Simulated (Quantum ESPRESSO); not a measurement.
## Collinear magnetic orders of CaSi3Ir with Quantum ESPRESSO

Aim: find out which collinear order of CaSi3Ir costs least.

Main program and level: Quantum ESPRESSO 7.5; PBEsol; plane waves with GBRV 1.5 PBEsol potentials, no spin-orbit coupling.

**1. The starting structure**

It takes space group I4mm (No. 107, tetragonal). Conventional cell: a = 4.189 Å, b = 4.189 Å, c = 9.887 Å, α = 90.00°, β = 90.00°, γ = 90.00°. Nearest to Ca lie 12 Si at 3.10 to 3.31 Å and 4 Ir at 3.30 Å. Si has 1 Ir at 2.35 Å and 4 Si at 2.57 Å and 4 Ca at 3.10 Å nearest. Si has 2 Ir at 2.37 Å and 6 Si at 2.57 to 2.96 Å and 4 Ca at 3.17 to 3.31 Å nearest. Nearest to Ir lie 5 Si at 2.35 to 2.37 Å and 4 Ca at 3.30 Å. Farther neighbours are not listed.

The cell comes from Materials Project 2023-11-01, a database of computed structures, and need not be the stable phase.

**2. Run 1, typed as ferro +**

The signs are those of the starting moments on the seeded atoms, the atoms that are given a moment.

pw.in reads:

```
&CONTROL
  calculation = 'scf'
  prefix = 'pwscf'
  outdir = './tmp'
  pseudo_dir = './pseudo'
  disk_io = 'nowf'
/
&SYSTEM
  ibrav = 0
  celldm(1) = 8
  nat = 5
  ntyp = 3
  ecutwfc = 40
  ecutrho = 280
  nbnd = 28
  occupations = 'smearing'
  smearing = 'fd'
  degauss = 0.00734986
  nspin = 2
  starting_magnetization(1) = 0
  starting_magnetization(2) = 0
  starting_magnetization(3) = 0.0667
/
&ELECTRONS
  conv_thr = 1d-08
  electron_maxstep = 150
  mixing_beta = 0.3
/
ATOMIC_SPECIES
Ca     40.0780 ca_pbesol_v1.uspp.F.UPF
Si     28.0850 si_pbesol_v1.uspp.F.UPF
Ir    192.2170 ir_pbesol_v1.2.uspp.F.UPF
CELL_PARAMETERS alat
  -0.4947547005156    0.4947547005156    1.1676812460340
   0.4947547005156   -0.4947547005156    1.1676812460340
   0.4947547005156    0.4947547005156   -1.1676812460340
ATOMIC_POSITIONS crystal
Ca      0.9999746500    0.9999746500    0.0000000000
Si      0.4089519400    0.4089519400    0.0000000000
Si      0.2590425900    0.7590425900    0.5000000000
Si      0.7590425900    0.2590425900    0.5000000000
Ir      0.6471182400    0.6471182400    0.0000000000
K_POINTS automatic
8 8 8 0 0 0
```

Launch:

```bash
$ OMP_NUM_THREADS=1 mpirun -n 4 pw.x -nk 4 -in pw.in > pw.out
```

Log:

```text
Program PWSCF v.7.5 starts

     Message from routine setup:
     using ibrav=0 with symmetry is DISCOURAGED, use correct ibrav instead

     K-points division:     npool     =       4
     Subspace diagonalization in iterative solution of the eigenvalue problem:

     G-vector sticks info
     --------------------
     sticks:   dense  smooth     PW     G-vecs:    dense   smooth      PW
     Sum        2321    1327    459                46241    20021    4151

     Using Slab Decomposition

     bravais-lattice index     =            0
     lattice parameter (alat)  =       8.0000  a.u.
     unit-cell volume          =     585.3749 (a.u.)^3
     number of atoms/cell      =            5
     number of atomic types    =            3
     number of electrons       =        37.00
     number of Kohn-Sham states=           28
     kinetic-energy cutoff     =      40.0000  Ry
     charge density cutoff     =     280.0000  Ry
     scf convergence threshold =      1.0E-08
     mixing beta               =       0.3000
     number of iterations used =            8  plain     mixing
     Exchange-correlation= SLA  PW   PSX  PSC
                           (   1   4  10   8   0   0   0)

     celldm(1)=   8.000000  celldm(2)=   0.000000  celldm(3)=   0.000000
     celldm(4)=   0.000000  celldm(5)=   0.000000  celldm(6)=   0.000000

     crystal axes: (cart. coord. in units of alat)
               a(1) = (  -0.494755   0.494755   1.167681 )
               a(2) = (   0.494755  -0.494755   1.167681 )
               a(3) = (   0.494755   0.494755  -1.167681 )

     reciprocal axes: (cart. coord. in units 2 pi/alat)
               b(1) = (  0.000000  1.010602  0.428199 )
               b(2) = (  1.010602  0.000000  0.428199 )
               b(3) = (  1.010602  1.010602  0.000000 )

     PseudoPot. # 1 for Ca read from file:
     ca_pbesol_v1.uspp.F.UPF
     Pseudo is Ultrasoft + core correction, Zval = 10.0
     Generated by new atomic code, or converted to UPF format
     Using radial grid of  845 points,  6 beta functions with:
                l(1) =   0
                l(2) =   0
                l(3) =   1
                l(4) =   1
                l(5) =   2
                l(6) =   2
     Q(r) pseudized with  8 coefficients,  rinner =    1.500   1.500   1.500
                                                       1.500   1.500

     PseudoPot. # 2 for Si read from file:
     si_pbesol_v1.uspp.F.UPF
     Pseudo is Ultrasoft + core correction, Zval =  4.0
     Generated by new atomic code, or converted to UPF format
     Using radial grid of  899 points,  6 beta functions with:
                l(1) =   0
                l(2) =   0
                l(3) =   1
                l(4) =   1
                l(5) =   2
                l(6) =   2
     Q(r) pseudized with  8 coefficients,  rinner =    0.900   0.900   0.900
                                                       0.900   0.900

     PseudoPot. # 3 for Ir read from file:
     ir_pbesol_v1.2.uspp.F.UPF
     Pseudo is Ultrasoft + core correction, Zval = 15.0
     Generated by new atomic code, or converted to UPF format
     Using radial grid of  983 points,  7 beta functions with:
                l(1) =   0
                l(2) =   0
                l(3) =   1
                l(4) =   1
                l(5) =   1
                l(6) =   2
                l(7) =   2
     Q(r) pseudized with  8 coefficients,  rinner =    1.400   1.400   1.400
                                                       1.400   1.400

     atomic species   valence    mass     pseudopotential
     Ca               10.00    40.07800     Ca( 1.00)
     Si                4.00    28.08500     Si( 1.00)
     Ir               15.00   192.21700     Ir( 1.00)

     Starting magnetic structure
     atomic species   magnetization
     Ca              0.000
     Si              0.000
     Ir              0.067

      8 Sym. Ops. (no inversion) found

   Cartesian axes

     site n.     atom                  positions (alat units)
         1        Ca     tau(   1) = (   0.0000000  -0.0000000   2.3353033  )
         2        Si     tau(   2) = (   0.0000000  -0.0000000   0.9550510  )
         3        Si     tau(   3) = (   0.4947547   0.0000000   0.6049583  )
         4        Si     tau(   4) = (   0.0000000   0.4947547   0.6049583  )
         5        Ir     tau(   5) = (   0.0000000   0.0000000   1.5112557  )

     number of k points=    59  Fermi-Dirac smearing, width (Ry)=  0.0073
                       cart. coord. in units 2pi/alat
        k(    1) = (   0.0000000   0.0000000   0.0000000), wk =   0.0019531
        k(    2) = (   0.1263252   0.1263252   0.0000000), wk =   0.0078125
        k(    3) = (   0.2526505   0.2526505   0.0000000), wk =   0.0078125
        k(    4) = (   0.3789757   0.3789757   0.0000000), wk =   0.0078125
        k(    5) = (  -0.5053009  -0.5053009   0.0000000), wk =   0.0039062
        [... 54 further k-points ...]

     Dense  grid:    46241 G-vectors     FFT dimensions: (  60,  60,  60)

     Smooth grid:    20021 G-vectors     FFT dimensions: (  45,  45,  45)

     Generating pointlists ...
     new r_m :   0.3016 (alat units)  2.4132 (a.u.) for type    1
     new r_m :   0.2294 (alat units)  1.8355 (a.u.) for type    2
     new r_m :   0.2294 (alat units)  1.8355 (a.u.) for type    3

     Initial potential from superposition of free atoms

     starting charge      36.4929, renormalised to      37.0000

     negative rho (up, down):  1.928E-01 1.685E-01
     Starting wfcs are   34 randomized atomic wfcs

     Self-consistent Calculation

     iteration #  1     ecut=    40.00 Ry     beta= 0.30
     Davidson diagonalization with overlap
     ethr =  1.00E-02,  avg # of iterations =  3.5

     negative rho (up, down):  1.731E-01 1.535E-01

     total energy              =    -284.87923842 Ry
     estimated scf accuracy    <       1.94954097 Ry

     total magnetization       =     0.26 Bohr mag/cell
     absolute magnetization    =     0.39 Bohr mag/cell

     iteration #  2     ecut=    40.00 Ry     beta= 0.30
     Davidson diagonalization with overlap
     ethr =  5.27E-03,  avg # of iterations =  2.0

     negative rho (up, down):  1.729E-01 1.561E-01

     total energy              =    -285.36259707 Ry
     estimated scf accuracy    <       0.81194504 Ry

     total magnetization       =     0.07 Bohr mag/cell
     absolute magnetization    =     0.15 Bohr mag/cell

     iteration #  3     ecut=    40.00 Ry     beta= 0.30
     Davidson diagonalization with overlap
     ethr =  2.19E-03,  avg # of iterations =  1.0

     negative rho (up, down):  1.640E-01 1.545E-01

     total energy              =    -285.42420780 Ry
     estimated scf accuracy    <       0.05237135 Ry

     total magnetization       =     0.08 Bohr mag/cell
     absolute magnetization    =     0.17 Bohr mag/cell

     [... further iterations left out ...]

     iteration #  9     ecut=    40.00 Ry     beta= 0.30
     Davidson diagonalization with overlap
     ethr =  3.59E-08,  avg # of iterations =  2.9

     negative rho (up, down):  1.565E-01 1.564E-01

     total energy              =    -285.43784259 Ry
     estimated scf accuracy    <       0.00004658 Ry

     total magnetization       =    -0.00 Bohr mag/cell
     absolute magnetization    =     0.00 Bohr mag/cell

     iteration # 10     ecut=    40.00 Ry     beta= 0.30
     Davidson diagonalization with overlap
     ethr =  3.59E-08,  avg # of iterations =  2.1

     negative rho (up, down):  1.564E-01 1.564E-01

     total energy              =    -285.43785312 Ry
     estimated scf accuracy    <       0.00000514 Ry

     total magnetization       =    -0.00 Bohr mag/cell
     absolute magnetization    =     0.00 Bohr mag/cell

     iteration # 11     ecut=    40.00 Ry     beta= 0.30
     Davidson diagonalization with overlap
     ethr =  1.39E-08,  avg # of iterations =  1.0

     negative rho (up, down):  1.564E-01 1.564E-01

     total energy              =    -285.43785317 Ry
     estimated scf accuracy    <       0.00000104 Ry

     total magnetization       =    -0.00 Bohr mag/cell
     absolute magnetization    =     0.00 Bohr mag/cell

     iteration # 12     ecut=    40.00 Ry     beta= 0.30
     Davidson diagonalization with overlap
     ethr =  2.80E-09,  avg # of iterations =  2.1

     negative rho (up, down):  1.564E-01 1.564E-01

     Magnetic moment per site  (integrated on atomic sphere of radius R)
     atom   1 (R=0.302)  charge=  8.5362  magn= -0.0000
     atom   2 (R=0.229)  charge=  1.8070  magn= -0.0000
     atom   3 (R=0.229)  charge=  1.7945  magn= -0.0000
     atom   4 (R=0.229)  charge=  1.7945  magn= -0.0000
     atom   5 (R=0.229)  charge= 11.5862  magn=  0.0001

     End of self-consistent calculation

     Number of k-points >= 100: set verbosity='high' to print the bands.

     the Fermi energy is    11.3446 ev

!    total energy              =    -285.43785335 Ry
     estimated scf accuracy    <          7.9E-09 Ry
     smearing contrib. (-TS)   =      -0.00452616 Ry
     internal energy E=F+TS    =    -285.43332719 Ry

     The total energy is F=E-TS. E is the sum of the following terms:
     one-electron contribution =     -82.26334316 Ry
     hartree contribution      =      59.13321132 Ry
     xc contribution           =     -75.03876954 Ry
     ewald contribution        =    -187.26442581 Ry

     total magnetization       =    -0.00 Bohr mag/cell
     absolute magnetization    =     0.00 Bohr mag/cell

     convergence has been achieved in  12 iterations

=------------------------------------------------------------------------------=
   JOB DONE.
=------------------------------------------------------------------------------=
```

Elapsed: 70 s, on 4 MPI ranks of Arm Neoverse V2, shared host; peak memory 0.66 GiB.

Spin moment in the atom's sphere by atom:

```tsv
atom	spin moment in the atom's sphere (μB)
Ca1	0.0000
Si2	0.0000
Si3	0.0000
Si4	0.0000
Ir5	0.0001
```

Read from the output:

* smearing term TS: 0.06158 eV
* magnetization: 0 μB
* absolute magnetization: 0 μB
* final state: non-magnetic

Valence density in the ac plane of the conventional cell at fractional y = 0.000, with atoms of Ca and Si and Ir within 0.2 Å of it. It is the smooth field of the valence electrons, not physical close to the nuclei.

Ten steps, logarithmic in the rise over the least value, from '0' (-5.85 × 1e0 e/Å³) to '9' (5.66 × 1e0 e/Å³), each cell a mean:
```
99988888888899
98888888888889
88888888888888
88888888888888
88888888888888
88888889888888
99888888888899
99988888888999
09988888888998
99988888888899
88888888888888
88888888888888
88888888888888
88888888888888
88888888888888
88888888888888
88888888888888
88888889888888
88888888888888
88888888888888
88888888888888
88888888888888
99888888888899
99988888888899
```
Columns run along a (4.2 Å), rows up along c (9.9 Å), edges of the conventional cell, whose origin can differ from the input's. Atoms in or near the plane, at fractional coordinates: Ca at (0.00, 0.00), Si at (0.00, 0.41), Si at (0.50, 0.26), Si at (0.50, 0.76), Ir at (0.00, 0.65).

(Continued in part 2 of 2.)

[Logs and program files are shortened in this print: banners, set-up blocks, solver, clock and traceback lines can be left out without a mark of their own.]

[Logs are printed without paths, hosts, clocks, repeated set-up lines and the standing remarks that a program may print on its own settings, such as how far it seeks lower states.]

[Hosts, paths, dates, database ids (printed as entryN), source tags and the programs' standing remarks are cut or masked in the printed files.]

[Where a cell is said to come from a database of computed structures, the database is the Materials Project.]
